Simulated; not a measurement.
# The complex V_Sr-S_Cl in SrCl2 (Fm-3m) at charge 0, part 2 of 2

One charge state (0) of a complex in SrCl2 (Fm-3m), run in a cell of 54 host atoms with 1 site emptied and S put on another atom's site.

Plane-wave PAW DFT, PBEsol; relaxation and single points of a defect supercell.

So far. Step 2 (Relaxing the atoms, PBEsol): Among the atoms that came to bonding distance: Cl18–S5 2.10 Å (from 3.45).

## (3) Levels and charges at this geometry

Level of this step: plane-wave PAW DFT, PBEsol; single point of a neutral defect supercell on the structure relaxed with PBEsol.

Defect states can disperse in a cell of this size, so the energy is taken again at a 2×2×2 shifted mesh, on the relaxed structure. This run also reports how far each state near the gap is spread, and the spin density at the nuclei.

The sampling is now a 2×2×2 shifted mesh.

q0_M1.point/input.yaml

```yaml
crystal:
  checkpoint: "../q0_M1.relax.run"
  host: checkpoint
basis:
  ecutwfc: 420
  xc_grid: 2
hamiltonian:
  xc: pbesol
kpoints:
  mp_grid: { grid: [2, 2, 2], shift: [0.5, 0.5, 0.5] }
magnetization:
  spin_polarized: true
  initial_magnetization: 1
  spin_locking: { lock_magnetization: hard }
scf:
  occupations: { method: fermi_dirac, width: 0.01 }
  max_iter: 80
output:
  forces: true
  eigenvalues: true
  charged_corrections:
    epsilon: 3.02
    static_epsilon: 7.8
    defect_position: [0.4375, 0.291667, 0.625]
  eigenstates: { localisation: true }
  populations: true
  efg: {}
checkpoint:
  read: "../q0_M1.relax.run"
  write: "../q0_M1.point.run"
  compress: false
  write_wavefunctions: false
  write_every: 100000
```

Started as:

```
$ dft run input.yaml --threads 4 --pin off --max-ram 14131MiB --backend cpu --events-out ev --progress --plain --runs-dir out
```

Numbers of over 12 decimals in the logs are rounded to 6 here.

The program printed:

```text
[...]
crystal.checkpoint: the structure is that of <dir>, a `relax` run, at its step 23: its result, under pbesol at a charge of 0 e; 53 atoms read, 0 with a starting moment; crystal.structure_sha256 for this input is
Sr: output.efg is read without spin–orbit coupling, which moves field gradients at and beside such atoms by some per cent and up to a factor of two; PAW files take it under magnetization.noncollinear and magnetization.spin_orbit
[...]
Crystal: 53 atoms, lattice volume = 1483.219 Å³
Basis set: ecut = 420 eV, 29085 PW (Γ), exchange–correlation on 144×200×200 points (8 copies of the dense FFT grid, shifted against one another)
Bands: 264, of which v1, the nominal top of the filled ones, is band 211 counted from 1 (210 counted from 0)
Symmetry: 1 space group operations
[...]
k-points: 4 of 8 (time reversal used)
[...]
Stability of the state it starts from, as read at its close in the collinear treatment: not read negative (Ritz values of 1 − χ₀K, real part plus size of imaginary part, from 0.92 to 1.1, by its mixing steps under no symmetry); [...]
Starting moments: Σ|m| = 1 μB on 53 of 53 sites; this step starts from the density that it was given
[...]
iter 1 solved again at ethr=1.89e-7 eV; its pass at ethr=3.10e-3 eV (dr2=7.95e-4 eV) is discarded
[...]
SCF iter   4: F=-97506.455281 eV  HF=-97506.455280 eV  |F-HF|=7.80e-8  |Δ(HF+E_count)|=   4.52e-7  Δρ=6.64e-7 (↑6.28e-7 ↓6.64e-7)  dr2=4.76e-8  dr2_m=1.66e-10  M=1.000 μB ∫|m|=1.070 μB  ethr=2.38e-11  ⟨swp⟩=11.2  Hψ=10602  notcnv=0
SCF 1 converged in 4 iterations: F = -97506.455281 eV  dr2 = 4.76e-8
[...]
SCF converged after 4 iterations
Magnetization: 1.0000 μB (211.0000 up, 210.0000 down)
Absolute magnetization: 1.0678 μB (∫|ρ↑−ρ↓|, with the PAW one-centre terms)
[...]
Per-site moments (μB) at R_I (Å): [(7.375097645301308e-5, 1.213015), (3.689188514353773e-5, 1.228727), (0.000107993, 1.211854), [... 50 left out ...]
Free energy (F): -97506.455281 eV
[...]
Internal energy: -97506.455281 eV  (E = F + TS)
E sigma→0 (E₀):  -97506.455281 eV
Fermi energy:    4.348499 (↑ 5.325512, ↓ 4.348499) eV
[...]
--- Forces (eV/Å), atoms counted from 1 ---
  atom   1  Sr    -0.00122126    -0.00025633     0.00096501
  atom   2  Cl     0.00026309     0.00232841     0.00219908
  [... 2 atoms left out ...]
  atom   5  S      0.00975351     0.00044380    -0.00102592
  [... 2 atoms left out ...]
  atom   8  Cl     0.00135524     0.00075055     0.00173397
  [... 5 atoms left out ...]
  atom  14  Cl    -0.00037266     0.00138977     0.00047770
  [... 3 atoms left out ...]
  atom  18  Cl    -0.00419485     0.00662364    -0.00301743
  [... 13 atoms left out ...]
  atom  32  Cl     0.00088820     0.00154431     0.00188936
  atom  33  Cl     0.00272605    -0.00109216    -0.00043374
  atom  34  Sr     0.00268084    -0.00130101    -0.00297421
  [... 1 atom left out ...]
  atom  36  Cl    -0.00532527    -0.00135127    -0.00009206
  [... 3 atoms left out ...]
  atom  40  Sr     0.00081102     0.00199707     0.00141724
  [... 1 atom left out ...]
  atom  42  Cl    -0.00057259    -0.00462712    -0.00224941
  [... 11 atoms left out ...]
  max |Σ_I F_I| component: 4.12e-5 eV/Å
--- PAW observables at the nuclei: V_zz in 10²¹ V/m², potentials from the cell's mean, atoms counted from 1 ---
  [... 8 lines on atoms farther from the defect left out ...]
  atom   5  S  V_zz =   -36.440490   η = 0.8080   by run symmetry: allowed
            electrostatic potential = -1629.554202 V   contact ρ = 19714.606854 e/Å³   contact ρ_s (e/Å³): all electrons +0.520509, valence +0.719403
  [... 4 lines on atoms farther from the defect left out ...]
  atom   8  Cl V_zz =    -3.185104   η = 0.2103   by run symmetry: allowed
[...]
atom  14  Cl V_zz =    -3.476851   η = 0.2122   by run symmetry: allowed
[...]
atom  18  Cl V_zz =   +26.706693   η = 0.2543   by run symmetry: allowed
[...]
atom  32  Cl V_zz =    -3.331256   η = 0.2403   by run symmetry: allowed
[...]
atom  33  Cl V_zz =    +1.575602   η = 0.8687   by run symmetry: allowed
[...]
atom  34  Sr V_zz =    +1.902249   η = 0.3971   by run symmetry: allowed
[...]
atom  36  Cl V_zz =    +9.067744   η = 0.4146   by run symmetry: allowed
[...]
atom  40  Sr V_zz =    +3.096309   η = 0.7276   by run symmetry: allowed
[...]
atom  42  Cl V_zz =    +2.776009   η = 0.8950   by run symmetry: allowed
[...]
--- Band table (eV; the first three rows and the last of 8) ---
[...]
[... further k-points left out ...]
--- Löwdin populations: 53 sites ---
  site symbol       q [e]    m [muB]
     0     Sr      8.3610     0.0000
     1     Cl      7.7192     0.0000
  [... 2 atoms left out ...]
     4      S      5.9722     0.7268
  [... 2 atoms left out ...]
     7     Cl      7.7138     0.0107
  [... 5 atoms left out ...]
    13     Cl      7.7190     0.0011
  [... 3 atoms left out ...]
    17     Cl      7.1522     0.1080
  [... 13 atoms left out ...]
    31     Cl      7.7112     0.0028
    32     Cl      7.7179     0.0012
    33     Sr      8.3610    -0.0012
  [... 1 atom left out ...]
    35     Cl      7.5095     0.0795
  [... 3 atoms left out ...]
    39     Sr      8.3523    -0.0001
  [... 1 atom left out ...]
    41     Cl      7.6887     0.0452
  [... 11 atoms left out ...]
  spilling = 0.008816 (of n_electrons = 421.000000)
```

It took 1.9 min on 4 threads of Intel Xeon Platinum 8488C (Sapphire Rapids), shared host; peak memory 7.3 GiB.

The column dr2 measures how far the density is from self-consistency, as an energy; F and HF (Harris–Foulkes) agree once it is small.

Under PBEsol at a 2×2×2 shifted mesh the largest force component on this structure is 0.01 eV/Å.

States next to the filling edge at the first k-point, on the run's own zero (eigenstates.tsv). The participation number counts the atoms that a state is spread over, of 53; bands count from 0.

| spin | band | energy (eV) | occupation | participation | largest share on | share |
| --- | --- | --- | --- | --- | --- | --- |
| down | 204 | 2.823 | 1.00 | 16.2 | Cl32 | 0.13 |
| down | 205 | 2.895 | 1.00 | 16.7 | Cl14 | 0.16 |
| down | 206 | 2.968 | 1.00 | 9.5 | Cl14 | 0.21 |
| down | 207 | 3.006 | 1.00 | 10.5 | Cl8 | 0.19 |
| down | 208 | 3.129 | 1.00 | 7.1 | Cl44 | 0.28 |
| down | 209 | 3.982 | 1.00 | 2.1 | S5 | 0.68 |
| down | 210 | 4.715 | 0.00 | 2.2 | S5 | 0.65 |
| down | 211 | 7.131 | 0.00 | 3.1 | S5 | 0.47 |
| down | 212 | 8.433 | 0.00 | 47.0 | Cl33 | 0.04 |
| down | 213 | 8.701 | 0.00 | 43.1 | Sr45 | 0.04 |
| down | 214 | 8.778 | 0.00 | 41.4 | Sr34 | 0.05 |
| up | 205 | 2.887 | 1.00 | 17.2 | Cl14 | 0.16 |
| up | 206 | 2.956 | 1.00 | 8.7 | Cl32 | 0.22 |
| up | 207 | 2.990 | 1.00 | 10.8 | Cl8 | 0.21 |
| up | 208 | 3.122 | 1.00 | 6.6 | Cl44 | 0.30 |
| up | 209 | 3.733 | 1.00 | 3.1 | S5 | 0.52 |
| up | 210 | 3.764 | 1.00 | 2.2 | S5 | 0.65 |
| up | 211 | 6.893 | 0.00 | 3.1 | S5 | 0.47 |
| up | 212 | 8.423 | 0.00 | 46.5 | Cl33 | 0.04 |
| up | 213 | 8.699 | 0.00 | 43.2 | Sr45 | 0.04 |
| up | 214 | 8.774 | 0.00 | 41.4 | Sr34 | 0.05 |
| up | 215 | 8.814 | 0.00 | 43.5 | Sr22 | 0.05 |

Under PBEsol at the first k-point of a 2×2×2 shifted mesh, the highest filled state is spin down, spread over 2 of 53 atoms, and the lowest empty one, 0.73 eV above it, is spin down, spread over 2 of 53 atoms.

Valence electrons by atom (Löwdin), nearest atoms first, with the excess over far atoms of the same element, which can also hold differences between inequivalent host sites (the log counts sites from 0):

| atom | distance from the centre (Å) | electrons | excess |
| --- | --- | --- | --- |
| S5 | 0.58 | 5.972 | - |
| Cl18 | 1.82 | 7.152 | -0.563 |
| Cl42 | 2.85 | 7.689 | -0.027 |
| Cl36 | 3.04 | 7.509 | -0.206 |
| Cl32 | 3.65 | 7.711 | -0.004 |
| Sr34 | 3.80 | 8.361 | 0.001 |
| Cl8 | 3.82 | 7.714 | -0.002 |
| Cl14 | 3.92 | 7.719 | 0.004 |

The largest moments in the atoms' spheres: S5 0.37, Cl18 0.07, Cl36 0.07, Cl42 0.04, Cl8 0.01, Cl52 0.00 μB.

Isotropic hyperfine couplings from the contact spin densities (Fermi contact term with core polarisation, no dipolar part), the largest:

| atom | isotope | distance from the centre (Å) | contact spin density (e/Å³) | A (MHz) |
| --- | --- | --- | --- | --- |
| S5 | 33S | 0.58 | 0.521 | 26.5 |
| Cl36 | 35Cl | 3.04 | 0.275 | 17.9 |
| Cl42 | 35Cl | 2.85 | 0.185 | 12.0 |
| Cl18 | 35Cl | 1.82 | 0.0819 | 5.3 |
| Cl8 | 35Cl | 3.82 | 0.0352 | 2.3 |
| Sr7 | 87Sr | 5.14 | 0.0589 | -1.7 |
| Sr34 | 87Sr | 3.80 | -0.0330 | 1.0 |
| Cl52 | 35Cl | 6.13 | 0.0144 | 0.9 |
| Cl41 | 35Cl | 5.01 | 0.0137 | 0.9 |
| Cl38 | 35Cl | 6.12 | 0.00779 | 0.5 |

## (4) Results

```yaml
charge: 0
total_moment: 1.00 μB, locked in the input
energy_gained_in_the_first_finished_relaxation_of_this_state_as_set_up: 2.87 eV, from the randomly displaced start
largest_displacement_from_the_ideal_sites: 1.59 Å
atoms_nearest_to_the_centre: S 0.58, Cl 1.82, Cl 2.85, Cl 3.04, Cl 3.65, Sr 3.80, Cl 3.82 Å
highest_filled_state_at_the_first_k_point: spin down, spread over 2 of 53 atoms
lowest_empty_state_at_the_first_k_point: 0.73 eV above it, spin down, spread over 2 of 53 atoms
largest_contact_hyperfine_coupling: 26 MHz (33S, S5)
```

At charge 0 the cell relaxes by 2.87 eV from its start (a figure that depends in part on that start) in its first finished relaxation; after the last one (PBEsol) atoms stand up to 1.59 Å from the ideal sites; at the first k-point the highest filled state is spread over 2 of 53 atoms and the lowest empty one lies 0.73 eV above it. The energy fell by 2.871 eV from the randomly displaced start; against the sites as typed, S5 ends farthest off, by 1.59 Å. What this leaves open: PBEsol makes the gap too small and tends to spread out bound carriers.

[Logs are printed without paths, hosts, clocks, repeated set-up lines and the standing remarks that a program may print on its own settings, such as how far it seeks lower states.]

[Hosts, paths, dates, database ids (printed as entryN), source tags and the programs' standing remarks are cut or masked in the printed files.]

[A defect's name tells the site on which it was built; relaxed atoms can leave that site.]

[For some hosts the program warned that the k-mesh of the response run may be too coarse for force constants and the static dielectric constant; such warnings are not shown here.]
